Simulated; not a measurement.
# Magnetic state of GdBPd3 from several starts, part 2 of 2

Wanted: the moments of GdBPd3 and the energy of each order that was tried.

Plane-wave spin-polarised DFT; first run at LDA with U = 6 eV on Gd f; each input names its own settings.

So far, largest site moment (μB): step 2 (order 1, typed as ferro +) 7.03; step 3 (start 2: antiferro q=(1/2,1/2,1/2) +−) 7.03.

In doubt: couplings from runs with rigid moments are approximate, which bears on exchange couplings and what follows from them.

### Step 4. Order 3, typed as antiferro q=(0,0,1/2) +−

Level of this step: LDA with U = 6 eV on Gd f; plane-wave spin-polarised DFT, collinear, default PAW files, self-consistent single point.

The density is converged from the given moments; the state reached depends on that start.

This order needs a doubled cell of 10 atoms.

This run holds the same structure in another cell (a 8.292 → 4.146 Å, b 5.863 → 4.146 Å, c 5.863 → 8.292 Å, α 60.0 → 90.0°, β 45.0 → 90.0°, γ 45.0 → 90.0°).

The input, input.yaml:

```yaml
crystal:
  lattice:
    - [4.146, 0.0, 0.0]
    - [0.0, 4.146, 0.0]
    - [0.0, 0.0, 8.292]
  atoms:
    - { symbol: Gd, position: [0.0, 0.0, 0.0], spin: 7.0 }
    - { symbol: Gd, position: [0.0, 0.0, 0.5], spin: -7.0 }
    - { symbol: B, position: [0.5, 0.5, 0.25] }
    - { symbol: B, position: [0.5, 0.5, 0.75] }
    - { symbol: Pd, position: [0.0, 0.5, 0.25] }
    - { symbol: Pd, position: [0.0, 0.5, 0.75] }
    - { symbol: Pd, position: [0.5, 0.0, 0.25] }
    - { symbol: Pd, position: [0.5, 0.0, 0.75] }
    - { symbol: Pd, position: [0.5, 0.5, 0.0] }
    - { symbol: Pd, position: [0.5, 0.5, 0.5] }
magnetization:
  spin_polarized: true
kpoints:
  mp_grid: { grid: [10, 10, 5] }
hamiltonian:
  xc: lda
  hubbard:
    sites: [{ species: Gd, l: f, u_eff: 6.0 }]
    projectors: ortho-atomic
scf:
  occupations: { method: fermi_dirac, width: 0.15 }
  lower_state_search: "off"
checkpoint:
  write: ground.run
  compress: false
  write_wavefunctions: false
  write_every: 100000
```

Launch:

```console
dft run input.yaml --threads 4 --pin off --max-ram 8192MiB --backend cpu --events-out ev --progress --plain --runs-dir out
```

Numbers of over 12 decimals in the logs are rounded to 6 here.

Output:

```text
[...]
Crystal: 10 atoms, lattice volume = 142.534 Å³
Basis set: ecut = 420 eV, 2763 PW (Γ)
Bands: 99, of which v1, the nominal top of the filled ones, is band 75 counted from 1 (74 counted from 0)
Symmetry: 16 space group operations
[...]
k-points: 63 of 500
[...]
Starting moments: Σ|m| = 14 μB on 2 of 10 sites
[...]
k-point 1 ↑: bands = [... 71 lower, 18.1660, 18.2092, 18.9002, 18.9002, 20.1910, 20.1910, 21.5736, 22.1458, ... 21 higher]
  k-point 2 ↑: bands = [... 71 lower, 18.1651, 18.1656, 19.5280, 19.5280, 19.9876, 19.9876, 21.6301, 22.1124, ... 21 higher]
  k-point 62 ↓: bands = [... 71 lower, 18.7629, 19.5747, 19.7291, 19.7291, 19.8334, 19.8334, 20.4771, 20.9107, ... 21 higher]
Occupation matrices written to <dir>
[key lines of the parts left out:]
SCF converged after 18 iterations (16 of them on 99 bands)
Magnetization: 0.0000 μB (75.0000 up, 75.0000 down)
Free energy (F): -59626.184161 eV
Fermi energy:    20.042750 eV
```

The job ended after 45 s (4 threads of Arm Neoverse V1, shared host; peak memory 1.6 GiB).

Site moment by atom:

| atom | site moment (μB) |
| --- | --- |
| Gd1 | 7.03 |
| Gd2 | -7.03 |
| B3 | 0.00 |
| B4 | 0.00 |
| Pd5 | 0.00 |
| Pd6 | 0.00 |
| Pd7 | 0.00 |
| Pd8 | 0.00 |
| Pd9 | -0.01 |
| Pd10 | 0.01 |

The run ends antiferromagnetic, with moments up to 7.03 μB, 0.0813 meV an atom above the first run in free energy.

### Step 5. Order 4, typed as antiferro q=(0,1/2,1/2) +−

The cell is doubled to 10 atoms to hold this order.

This run holds the same structure in another cell (b 4.146 → 8.292 Å, c 8.292 → 5.863 Å, α 90.0 → 45.0°).

input.yaml, the sections that differ from step 4:

```yaml
crystal:
  lattice:
    - [4.146, 0.0, 0.0]
    - [0.0, 8.292, 0.0]
    - [0.0, 4.146, 4.146]
  atoms:
    - { symbol: Gd, position: [0.0, 0.0, 0.0], spin: 7.0 }
    - { symbol: Gd, position: [0.0, 0.5, 0.0], spin: -7.0 }
    - { symbol: B, position: [0.5, 0.0, 0.5] }
    - { symbol: B, position: [0.5, 0.5, 0.5] }
    - { symbol: Pd, position: [0.0, 0.0, 0.5] }
    - { symbol: Pd, position: [0.0, 0.5, 0.5] }
    - { symbol: Pd, position: [0.5, 0.75, 0.5] }
    - { symbol: Pd, position: [0.5, 0.25, 0.5] }
    - { symbol: Pd, position: [0.5, 0.25, 0.0] }
    - { symbol: Pd, position: [0.5, 0.75, 0.0] }
kpoints:
  mp_grid: { grid: [10, 5, 10] }
# magnetization, hamiltonian, scf, checkpoint: as in step 4
```

Output:

```text
[...]
Crystal: 10 atoms, lattice volume = 142.534 Å³
Basis set: ecut = 420 eV, 2729 PW (Γ)
Bands: 99, of which v1, the nominal top of the filled ones, is band 75 counted from 1 (74 counted from 0)
Symmetry: 16 space group operations
[...]
k-points: 72 of 500
[...]
Starting moments: Σ|m| = 14 μB on 2 of 10 sites
[...]
k-point 1 ↑: bands = [... 71 lower, 18.1646, 18.2106, 18.8996, 18.9000, 19.7188, 20.0712, 21.6316, 21.9563, ... 21 higher]
  k-point 2 ↑: bands = [... 71 lower, 17.9632, 18.1650, 19.5233, 19.5281, 19.7673, 20.7239, 21.2682, 21.9131, ... 21 higher]
  k-point 71 ↓: bands = [... 71 lower, 17.7634, 17.7699, 19.8680, 20.0020, 20.4855, 20.6618, 20.7898, 20.8784, ... 21 higher]
Occupation matrices written to <dir>
[key lines of the parts left out:]
SCF converged after 18 iterations (16 of them on 99 bands)
Magnetization: 0.0000 μB (75.0000 up, 75.0000 down)
Free energy (F): -59626.185526 eV
Fermi energy:    20.043640 eV
```

It took 57 s on 4 threads; peak memory 1.7 GiB.

The run ends antiferromagnetic, with moments up to 7.04 μB, 0.0553 meV an atom below the first run in free energy.

### Step 6. Energies of the orders

Lowest of the starts tried; no proof of the ground state. Ranking, by row:

| typed order | final state | order kept | energy over the lowest (meV an atom) | energy (meV a magnetic atom) | largest moment (μB) | net moment (μB a cell) | atoms |
| --- | --- | --- | --- | --- | --- | --- | --- |
| antiferro q=(0,1/2,1/2) +- | antiferromagnetic | yes | 0 | 0 | 7.038 | 0 | 10 |
| ferro + | ferromagnetic | yes | 0.055 | 0.276 | 7.035 | 7.215 | 5 |
| antiferro q=(0,0,1/2) +- | antiferromagnetic | yes | 0.137 | 0.683 | 7.035 | 0 | 10 |
| antiferro q=(1/2,1/2,1/2) +- | antiferromagnetic | yes | 0.156 | 0.78 | 7.032 | 0 | 10 |

### Step 7. Against a Heisenberg model

Couplings from a run on the lowest state (rigid moments), for some of the shells:

| pair | distance (Å) | mean J (meV) | range within the shell (meV) |
| --- | --- | --- | --- |
| Gd–Gd | 4.15 | -0.0378 | 0 |
| Gd–Gd | 5.86 | 0.00839 | 0 |
| Gd–Gd | 7.18 | 0.0377 | 0 |
| Gd–Gd | 8.29 | 0.0388 | 0 |
| Gd–Gd | 9.27 | -0.00383 | 0 |

With E = −Σ J e·e over ordered pairs, summed pair by pair out to 10.16 Å, the orders cost (meV a magnetic atom):

| typed order | self-consistent | from the couplings |
| --- | --- | --- |
| antiferro q=(0,1/2,1/2) +- | 0.0 | 0.0 |
| ferro + | 0.3 | 0.5 |
| antiferro q=(0,0,1/2) +- | 0.7 | 0.8 |
| antiferro q=(1/2,1/2,1/2) +- | 0.8 | 0.4 |

### Step 8. What came out

| Property | Result |
| --- | --- |
| lowest state found | antiferromagnetic (typed antiferro q=(0,1/2,1/2) +−) |
| largest site moment in that state | 7.04 μB |
| net moment a cell in that state | 0 μB |
| next state | ferromagnetic, 0.276 meV a magnetic atom higher |

**Reading.** Of the runs that finished, the antiferromagnetic state from the start «antiferro q=(0,1/2,1/2) +−» lies lowest, with moments up to 7.04 μB, 0.28 meV a magnetic atom below the next, a ferromagnetic state. The two lowest states lie so close that the mesh, the functional or spin–orbit coupling could swap them. The moments on Gd change by no more than 1 % between the orders, so they keep their size. The couplings rank the orders otherwise than the self-consistent runs; why was not tested. These are free energies at a smearing of 0.15 eV.

To bear in mind: Only free energies at a smearing of 0.15 eV are compared; with states at the Fermi level the differences shift at zero width. Only the starts of this study were tried; further patterns, canted and longer-period orders are not in the ranking. The cell is a database entry; whether it is the phase that this substance takes at low temperature was not checked, so the results belong to this structure alone. The program's own search for lower states was off in the run that this rests on. The 4f shell is half filled, so it carries no orbital moment to first order.

[Logs and program files are shortened in this print: banners, set-up blocks, solver, clock and traceback lines can be left out without a mark of their own.]

[Logs are printed without paths, hosts, clocks, repeated set-up lines and the standing remarks that a program may print on its own settings, such as how far it seeks lower states.]

[Hosts, paths, dates, database ids (printed as entryN), source tags and the programs' standing remarks are cut or masked in the printed files.]

[Where a cell is said to come from a database of computed structures, the database is the Materials Project.]
